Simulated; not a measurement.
# Phonon-limited resistivity of CoTe2 (Pnnm), part 2 of 3

Aim: how strongly do electrons couple to phonons in CoTe2 (Pnnm), and what resistivity does that give?

DFT PBEsol, scalar-relativistic, plane waves, PAW; PAW set soft_1.

So far. Step 3 (Relaxing cell and atoms): The largest force is now 0.0013 eV/Å and the largest stress component 0.016 GPa. Step 4 (Tight relaxation): The largest force is now 9.2e-4 eV/Å and the largest stress component 0.0091 GPa, small enough for phonons. The relaxed cell has a, b, c = 5.259, 6.190, 3.863 Å (conventional setting).

## (5) Resistivity: q 2×1×2, k 4×3×4, scattering 8×8×8

The cheapest meshes give a first estimate and the cost of a run.

input.yaml reads:

```yaml
crystal:
  lattice:
    - [5.2587297379, 0.0, 0.0]
    - [0.0, 6.190410792, 0.0]
    - [0.0, 0.0, 3.8633938762]
  atoms:
    - { symbol: Co, position: [0.0, 0.0, 0.0] }
    - { symbol: Co, position: [0.5, 0.5, 0.5] }
    - { symbol: Te, position: [0.2294924555, 0.3604926845, 0.0] }
    - { symbol: Te, position: [0.2705075445, 0.8604926845, 0.5] }
    - { symbol: Te, position: [0.7705075445, 0.6395073155, 0.0] }
    - { symbol: Te, position: [0.7294924555, 0.1395073155, 0.5] }
kpoints:
  mp_grid: { grid: [4, 3, 4] }
hamiltonian:
  xc: pbesol
  pseudopotentials: { kind: paw, paw: { folder: soft_1 }, xc_functional: pbe }
scf:
  occupations: { method: methfessel_paxton, width: 0.2 }
output:
  eigenvalues: true
phonons:
  method: dfpt
  qmesh: [2, 1, 2]
  temperatures: { t_max: 1000, t_step: 50 }
  qpath:
    path:
      - [[0.0, 0.0, 0.0], [0.5, 0.0, 0.0], [0.5, 0.5, 0.0], [0.0, 0.5, 0.0], [0.0, 0.0, 0.0], [0.0, 0.0, 0.5], [0.5, 0.0, 0.5], [0.5, 0.5, 0.5], [0.0, 0.5, 0.5], [0.0, 0.0, 0.5]]
      - [[0.5, 0.0, 0.0], [0.5, 0.0, 0.5]]
      - [[0.0, 0.5, 0.0], [0.0, 0.5, 0.5]]
      - [[0.5, 0.5, 0.0], [0.5, 0.5, 0.5]]
    npoints: 10
  electrical_resistivity:
    mesh: [8, 8, 8]
    temperatures: [20.0, 50.0, 80.0, 100.0, 150.0, 200.0, 273.0, 300.0, 400.0, 500.0, 600.0, 800.0]
  superconductivity: { mesh: [8, 8, 8], eliashberg_equations: false }
  electron_occupations: "off"
```

The run is started by

```console
dft run input.yaml --threads 8 --pin off --max-ram 20480MiB --backend cpu --events-out ev --progress --plain --runs-dir out
```

Numbers of over 12 decimals in the logs are rounded to 6 here.

The log of the run:

```text
[...]
Crystal: 6 atoms, lattice volume = 125.768 Å³
Basis set: ecut = 420 eV, 2469 PW (Γ), exchange–correlation on 72×96×60 points (8 copies of the dense FFT grid, shifted against one another)
Bands: 59, of which v1, the nominal top of the filled ones, is band 49 counted from 1 (48 counted from 0)
Symmetry: 8 space group operations
k-points: 18 of 48
[...]
SCF iter   1: F=—  HF=-37805.146290 eV  |F-HF|=—  |Δ(HF+E_count)|=         —  Δρ=2.68e-1  dr2=9.29e1  ethr=3.10e-3  ⟨swp⟩=7.8  Hψ=4231  notcnv=0  defer=2
[...]
SCF iter  16: F=-37793.744823 eV  HF=-37793.744823 eV  |F-HF|=1.46e-11  |Δ(HF+E_count)|=  1.46e-11  S|Δr|=    0.00e0  Δρ=6.08e-8  dr2=5.11e-12  ethr=1.00e-12  ⟨swp⟩=15.2  Hψ=6018  notcnv=0
SCF 1 converged in 16 iterations: F = -37793.744823 eV  dr2 = 5.11e-12
[...]
phonons: the bands overlap, so this run is a metal and interpolates without the dipole-dipole term. If the crystal is really an insulator or semiconductor, its LO-TO splitting is missing
NSCF: frozen V_eff on 18 k-points
WARN: eigensolver did not converge (k=13): 1 band(s) unlocked after 20 sweeps at ethr=3.39e-12 eV (storage-precision floor; scheduled 1.00e-12 eV) (lowest unlocked band 58, counted from 0; max residual 6.43e-6 eV among the unlocked bands, 6.43e-6 eV over every band; other slots of this pass that fall short are told together in one closing line; warning suppressed until the next SCF loop or pass starts)
[...]
DFPT response loops at q = (0, 0, 0) (fractional): preconditioner auto → Kerker (q_TF=auto, 2.617 Å⁻¹) (partly filled bands, converged f_vac=0.004); β = 1.00, the filter's whole step (`scf.mixing.beta` (0.50) is not read by the response loops under this deck's `scf.mixing.preconditioner`; to damp them name `kerker` or `kerker_dos`, under which they read `scf.mixing.beta`, and type it under 1.00, their step now; both keys bind the ground state too); Anderson in place of MSR1; while a model of the screening serves, it and β = 1 on shorter waves in the place of filter and β
[...]
SCF iter   1: F=—  HF=-37805.146290 eV  |F-HF|=—  |Δ(HF+E_count)|=         —  Δρ=2.68e-1  dr2=9.29e1  ethr=3.10e-3  ⟨swp⟩=7.8  Hψ=4231  notcnv=0  defer=2
[...]
SCF iter  16: F=-37793.744823 eV  HF=-37793.744823 eV  |F-HF|=2.91e-11  |Δ(HF+E_count)|=  1.46e-11  S|Δr|=    0.00e0  Δρ=6.09e-8  dr2=5.12e-12  ethr=1.00e-12  ⟨swp⟩=3.0  Hψ=2839  notcnv=0
SCF 2 converged in 16 iterations: F = -37793.744823 eV  dr2 = 5.12e-12
[...]
SCF converged after 16 iterations
Stability not checked: this state was not tested for a lower state beside it, because cold or Methfessel-Paxton smearing, or corrected tetrahedra, fill the levels in a way that the test cannot read (fill_not_monotonic; see scf.lower_state_search)
Free energy (F): -37793.744823 eV
[...]
Internal energy: -37793.717319 eV  (E = F + TS)
E sigma→0 (E₀):  -37793.737947 eV
Entropy (-TS):   -0.027504 eV (-4.584 meV/atom)
Fermi energy:    13.990363 eV
Step filling:    the computed levels leave a gap of 0.0000 eV = 0.0 smearing widths at the electron count; against every level under it full and every level over it empty, smearing changes F+E_penalty+E_count by -25.119 meV and its σ→0 estimate by -18.243 meV
[...]
--- Band table (eV; the first three rows and the last of 18) ---
  k-point 0: bands = [... 45 lower, 12.4833, 12.7056, 13.5160, 13.6211, 15.0018, 15.7208, 15.9563, 16.1428, ... 6 higher]
  k-point 1: bands = [... 45 lower, 12.2983, 12.8549, 12.9556, 13.9183, 14.0341, 14.0665, 15.2782, 15.4919, ... 6 higher]
  k-point 2: bands = [... 45 lower, 12.4241, 12.4918, 12.4918, 13.9998, 13.9998, 14.2751, 14.2751, 14.6661, ... 6 higher]
  k-point 17: bands = [... 45 lower, 12.4862, 12.6119, 12.6119, 14.1022, 14.1022, 14.6191, 14.6191, 15.7288, ... 6 higher]
--- Phonons (Γ-DFPT): 6 representative perturbations + reference (Σ response iterations 58) ---
  ASR residual: 2.530e-5 → 0.000e0 eV/Å²; symmetrization residual: 1.182e-7 eV/Å²
  ASR residual per site (eV/Å²): 9.62e-6 9.62e-6 2.53e-5 2.53e-5 2.53e-5 2.53e-5
  Γ frequencies (cm⁻¹): 0.00 0.00 0.00 91.33 104.34 117.69 118.27 125.03 128.00 147.32 154.61 179.15 182.63 195.33 200.99 214.53 232.51 234.27
--- Phonons (arbitrary-q DFPT): 4 irreducible q on the 2×1×2 mesh ---
  q = [0.0000, 0.0000, 0.0000] (star 1, of the zone-centre solve; hermiticity 2.62e-8, symmetrization 8.32e-13): -0.00 0.00 0.00 91.33 104.34 117.69 118.27 125.03 128.00 147.32 154.61 179.15 182.63 195.33 200.99 214.53 232.51 234.27
  q = [0.0000, 0.0000, -0.5000] (star 1, 6 solved perturbations in 117 linear systems a pass and spin channel, the states on 18 of 48 k-point pairs; hermiticity 2.19e-8, symmetrization 2.17e-12): 83.26 83.26 98.84 98.84 122.99 122.99 130.55 130.55 135.26 135.26 149.21 149.21 183.54 183.54 211.19 211.19 211.50 211.50
[...]
sum rule: each row above includes the acoustic sum rule's correction from the zone centre's row sums; it moved no ω² by more than (0.26 cm⁻¹)²
  mesh force constants: q→R imaginary residual 0.00e0; ASR residual 2.530e-5 → 0.000e0 eV/Å²; symmetrization residual 2.220e-16 eV/Å²
  interpolated dispersion: 124 rows × 18 modes
  density of states and harmonic sums: on the 12×10×16 q-mesh, interpolated from the force constants of a 2×1×2 supercell (no non-analytic term)
  largest difference from the sums on the solved wave vectors: F 1.66e-1 eV, S 2.31e-4 and C_V 6.45e-5 eV/K
  zero-point energy: 0.161615 eV/cell   skipped modes (ω ≤ 0): 3   left out of the sums: 8.68e-5 of the cell's modes: C_V's classical limit lies that fraction below 3 k_B per atom; for a crystal, a wire or a layer, F and S can be off by more, and a phonons.interpolated_qmesh denser along its periods is the remedy for the sampling
--- Electrical resistivity: potentials and phonons of a 2×1×2 supercell ---
  scattering by harmonic phonons alone, with no dipole-dipole term; scattering by other electrons, impurities, surfaces and spin disorder is left out, and so is spin–orbit coupling
  the resistivity is that of a variational response, whose dependence on the energy is improved iteratively
  at the Fermi level of each mesh (of a tensor a third of its trace):
           mesh   spin    states/(eV spin)  plasma energy (eV)         λ      λ_tr    ħω_log (meV)
          8×8×8                     2.8562              3.9196    0.4246    0.4376          14.981
          4×4×4                     2.8584              4.0711    0.4534    0.4759          15.158
  resistivity on the deck's mesh, µΩ·cm:
     T (K)       trace/3  mesh converged            xx            yy            zz    lowest order   relaxation time
     20.00     7.1712e-2              no     6.2737e-2     7.8089e-2     7.4309e-2       1.2321e-1         7.6735e-2
     50.00      1.8059e0              no      1.6032e0      1.9005e0      1.9139e0        2.2283e0          1.7988e0
     80.00      5.2660e0              no      4.6432e0      5.4393e0      5.7154e0        5.8609e0          5.1650e0
    100.00      7.8901e0              no      6.9348e0      8.0985e0      8.6370e0        8.4987e0          7.7035e0
    150.00      1.4438e1              no      1.2629e1      1.4704e1      1.5981e1        1.5050e1          1.4032e1
    200.00      2.0681e1              no      1.8041e1      2.0976e1      2.3028e1        2.1367e1          2.0068e1
    273.00      2.9366e1              no      2.5549e1      2.9661e1      3.2888e1        3.0273e1          2.8461e1
    300.00      3.2486e1              no      2.8241e1      3.2772e1      3.6445e1        3.3504e1          3.1475e1
    400.00      4.3760e1              no      3.7951e1      4.3972e1      4.9358e1        4.5312e1          4.2352e1
    500.00      5.4774e1              no      4.7410e1      5.4847e1      6.2065e1        5.7031e1          5.2963e1
    600.00      6.5707e1              no      5.6775e1      6.5565e1      7.4779e1        6.8812e1          6.3485e1
    800.00      8.7781e1              no      7.5665e1      8.6948e1      1.0073e2        9.2955e1          8.4727e1
  mean free path at 20 K (of a tensor a third of its trace): 2483 nm by what each carries, 1785 by the Fermi surface alone
  Hall coefficient in a weak field at 20 K (a third of the trace): -7.894e-11 m³/C (how far it moves between the two finest meshes is not known); by each state's relaxation time: -9.171e-11 m³/C; by a constant relaxation time: -7.856e-11 m³/C
[...]
the resistivity times a path that all electrons share, by the Fermi surface of the deck's mesh alone (a third of the trace): 1.276e-15 Ω·m²
  not converged in the mesh (λ; λ_tr; the resistivity at 20 K by 25.59 %; the resistivity at 50 K by 18.76 %; the resistivity at 80 K by 16.51 %; the resistivity at 100 K by 16.02 %; the resistivity at 150 K by 15.66 %; the resistivity at 200 K by 15.39 %; the resistivity at 273 K by 14.83 %; the resistivity at 300 K by 15.03 %; the resistivity at 400 K by 15.92 %; the resistivity at 500 K by 16.74 %; the resistivity [...]
  vibrations of 4 cells: unjudged by the run; compare a larger repeat
  the changes of the potential over all sites missed a rigid shift's by 0.00 % (the site terms' by 0.01 %)
  between the force constants' wavevectors the phonons are obtained by Fourier interpolation alone: phonons.electron_occupations is off
--- Superconductivity: potentials and phonons of a 2×1×2 supercell ---
  pairing by harmonic phonons, in the closed forms alone; spin fluctuations are left out, and so is spin–orbit coupling
           mesh         λ    ħω_log (meV)  μ* declared at (meV)
          8×8×8    0.4246          14.981               17.638
          4×4×4    0.4534          15.158               17.724
  λ by the species' shares of the modes' patterns: Co 0.1327, Te 0.2919
  transition temperature on the deck's mesh (K), isotropic and anisotropic, restricted to the Fermi surface (FSR) and over the full bandwidth (FBW), and the last with the density of states resolved in a narrower window:
        μ*   McMillan   Allen–Dynes      iso. FSR      iso. FBW    aniso. FSR    aniso. FBW  narrow window
      0.08      1.486         1.514             -             -             -             -              -
      0.10      1.008         1.026             -             -             -             -              -
      0.12      0.637         0.647             -             -             -             -              -
      0.13      0.489         0.497             -             -             -             -              -
      0.14      0.366         0.371             -             -             -             -              -
      0.16      0.186         0.188             -             -             -             -              -
      0.20      0.026         0.027             -             -             -             -              -
  not judged without the Eliashberg equations: between neighbouring meshes, the two finest first, λ moves by 6.78 %
  vibrations of 4 cells: unjudged by the run; compare a larger repeat
[...]
```

The job ended after 4.3 min (8 threads of Arm Neoverse V2, shared host; peak memory 3 GiB).

This step gave:

| Quantity | Value |
| --- | --- |
| zero point energy | 0.1616 eV/cell |
| share of imaginary modes in the plain interpolation between solved wavevectors | 0 |
| highest frequency, solved or plainly interpolated | 234.3 cm⁻¹ |
| Debye temperature (second moment) | 286 K |
| resistivity at 300 K | 32.49 μΩ cm, mean of the axes |
| coupling constant λ | 0.4246 |
| density of states at the Fermi level | 2.856 states/eV a spin and cell |
| log mean phonon energy ħω_log | 14.98 meV |
| transport coupling constant λ_tr | 0.4339, 0.4384, 0.4405 (xx, yy, zz) |
| Drude plasma energy | 4.172, 3.854, 3.719 eV (xx, yy, zz) |
| resistivity times mean free path | 11.65, 13.4, 13.24 × 10⁻¹⁶ Ω m² (xx, yy, zz) |
| second-moment phonon energy ħω₂ | 17.64 meV |

Resistivity, by row:

```
T (K)  ρ_xx (μΩ cm)     ρ_yy     ρ_zz  ρ by Ziman's lowest order, mean  ρ by relaxation times, mean  within 2 % of the coarser mesh
   20       0.06274  0.07809  0.07431                           0.1232                      0.07674                              no
   50         1.603      1.9    1.914                            2.228                        1.799                              no
   80         4.643    5.439    5.715                            5.861                        5.165                              no
  100         6.935    8.099    8.637                            8.499                        7.703                              no
  150         12.63     14.7    15.98                            15.05                        14.03                              no
  200         18.04    20.98    23.03                            21.37                        20.07                              no
  273         25.55    29.66    32.89                            30.27                        28.46                              no
  300         28.24    32.77    36.45                             33.5                        31.47                              no
  400         37.95    43.97    49.36                            45.31                        42.35                              no
  500         47.41    54.85    62.06                            57.03                        52.96                              no
  600         56.78    65.56    74.78                            68.81                        63.49                              no
  800         75.66    86.95    100.7                            92.95                        84.73                              no
```

Some states were left unconverged by the eigensolver. By its own test the run is not converged in the mesh. λ = 0.425 and 32.5 μΩ cm at 300 K. The run's own test puts 15 % between its two finest meshes on the component of the resistivity at 300 K that moves most, so it is not converged.

## (6) Coupling and resistivity: q 2×1×2, k 4×4×6, scattering 8×8×8

The next rung changes the k mesh of the density and its response.

input.yaml, as its differences from that of step 5:

```diff
@@ -13,3 +13,3 @@
 kpoints:
-  mp_grid: { grid: [4, 3, 4] }
+  mp_grid: { grid: [4, 4, 6] }
 hamiltonian:
@@ -35,3 +35,2 @@
     temperatures: [20.0, 50.0, 80.0, 100.0, 150.0, 200.0, 273.0, 300.0, 400.0, 500.0, 600.0, 800.0]
-  superconductivity: { mesh: [8, 8, 8], eliashberg_equations: false }
-  electron_occupations: "off"
+  superconductivity: { mesh: [8, 8, 8] }
```

The log of the run:

```text
[...]
Crystal: 6 atoms, lattice volume = 125.768 Å³
Basis set: ecut = 420 eV, 2469 PW (Γ), exchange–correlation on 72×96×60 points (8 copies of the dense FFT grid, shifted against one another)
Bands: 59, of which v1, the nominal top of the filled ones, is band 49 counted from 1 (48 counted from 0)
Symmetry: 8 space group operations
k-points: 36 of 96
[...]
gaps at the Fermi level over the full bandwidth under μ* = 0.1, 0.216 K: 0.060 to 0.227 meV
[...]
not converged in the mesh (λ, the transition temperature): between neighbouring meshes, the two finest first, λ moves by 6.99 % and the anisotropic transition temperature over the full bandwidth at μ* = 0.13 by 89.63 %; converged means that the two finest part by at most 2.00 % and 5.00 %
  vibrations of 4 cells: unjudged by the run; compare a larger repeat
[...]
[key lines of the parts left out:]
SCF converged after 16 iterations
Free energy (F): -37793.784710 eV
Fermi energy:    13.978041 eV
```

It took 4.4 min on 8 threads; peak memory 1.8 GiB; 33 min of CPU time.

Numbers from this step:

```yaml
zero_point_energy: 0.1638 eV/cell
highest_frequency_solved_or_plainly_interpolated: 232.2 cm⁻¹
debye_temperature_second_moment: 289 K
resistivity_at_300_k: 31.17 μΩ cm, mean of the axes
coupling_constant_lambda: 0.4031
density_of_states_at_the_fermi_level: 2.882 states/eV a spin and cell
log_mean_phonon_energy_omega_log: 15.81 meV
transport_coupling_constant_lambda_tr: 0.4122, 0.416, 0.4185 (xx, yy, zz)
drude_plasma_energy: 4.152, 3.864, 3.695 eV (xx, yy, zz)
resistivity_times_mean_free_path: 11.66, 13.24, 13.22 × 10⁻¹⁶ Ω m² (xx, yy, zz)
second_moment_phonon_energy_omega: 18.40 meV
```

Phonon-limited, linearised Boltzmann equation on a 8x8x8 mesh. The resistivity by temperature; values in μΩ cm:

```
temperature (K)  along x  along y  along z
             20   0.0493   0.0609   0.0592
             50     1.40     1.64     1.68
             80     4.27     4.95     5.27
            100     6.49     7.49     8.09
            150     12.0     13.8     15.3
            200     17.3     19.9     22.1
            273     24.6     28.2     31.7
            300     27.1     31.2     35.2
            400     36.5     41.9     47.8
            500     45.6     52.3     60.1
            600     54.7     62.5     72.5
            800     72.9       83     97.8
```

Some states were left unconverged by the eigensolver. By its own test the run is not converged in the mesh. λ = 0.403 and 31.2 μΩ cm at 300 K, against 0.425 and 32.5 in the run with q 2×1×2, k 4×3×4, scattering 8×8×8 (-5.1 % and -4.1 %). The run's own test puts 14 % between its two finest meshes on the component of the resistivity at 300 K that moves most, more than that change; on the next coarser mesh the mean ρ changes by -4.1 % between the two runs, against -4.1 % on the finest.

## (7) Resistivity: scattering mesh 12×8×16

The next rung changes the scattering mesh, which samples the Fermi surface.

input.yaml, as its differences from that of step 6:

```diff
@@ -33,4 +33,4 @@
   electrical_resistivity:
-    mesh: [8, 8, 8]
+    mesh: [12, 8, 16]
     temperatures: [20.0, 50.0, 80.0, 100.0, 150.0, 200.0, 273.0, 300.0, 400.0, 500.0, 600.0, 800.0]
-  superconductivity: { mesh: [8, 8, 8] }
+  superconductivity: { mesh: [12, 8, 16] }
```

The log of the run:

```text
[...]
Crystal: 6 atoms, lattice volume = 125.768 Å³
Basis set: ecut = 420 eV, 2469 PW (Γ), exchange–correlation on 72×96×60 points (8 copies of the dense FFT grid, shifted against one another)
Bands: 59, of which v1, the nominal top of the filled ones, is band 49 counted from 1 (48 counted from 0)
Symmetry: 8 space group operations
k-points: 36 of 96
[...]
0.20      0.014         0.014    none_found    none_found    none_found    none_found     none_found
  none_found: no transition down to 0.1 K
[...]
not converged in the mesh (the transition temperature): between neighbouring meshes, the two finest first, λ moves by 0.76 % and the anisotropic transition temperature over the full bandwidth at μ* = 0.13 by 9.81 %; converged means that the two finest part by at most 2.00 % and 5.00 %
  vibrations of 4 cells: unjudged by the run; compare a larger repeat
[...]
[key lines of the parts left out:]
SCF converged after 16 iterations
Free energy (F): -37793.784710 eV
Fermi energy:    13.978041 eV
```

Elapsed: 6.6 min, on 8 threads; peak memory 3.8 GiB; 47 min of CPU time.

This step gave:

- resistivity at 300 K: 32.15 μΩ cm, mean of the axes
- coupling constant λ: 0.4084
- density of states at the Fermi level: 2.929 states/eV a spin and cell
- log mean phonon energy ħω_log: 15.77 meV
- transport coupling constant λ_tr: 0.4146, 0.4163, 0.4333 (xx, yy, zz)
- Drude plasma energy: 4.172, 3.835, 3.562 eV (xx, yy, zz)
- resistivity times mean free path: 11.31, 12.77, 13.97 × 10⁻¹⁶ Ω m² (xx, yy, zz)
- second-moment phonon energy ħω₂: 18.36 meV

Some states were left unconverged by the eigensolver. By its own test the run is not converged in the mesh. λ = 0.408 and 32.1 μΩ cm at 300 K, against 0.403 and 31.2 in the run with q 2×1×2, k 4×4×6, scattering 8×8×8 (+1.3 % and +3.1 %). The run's own test puts 13 % between its two finest meshes on the component of the resistivity at 300 K that moves most, more than that change.

(Continued in part 3 of 3.)

[Logs are printed without paths, hosts, clocks, repeated set-up lines and the standing remarks that a program may print on its own settings, such as how far it seeks lower states.]

[Hosts, paths, dates, database ids (printed as entryN), source tags and the programs' standing remarks are cut or masked in the printed files.]
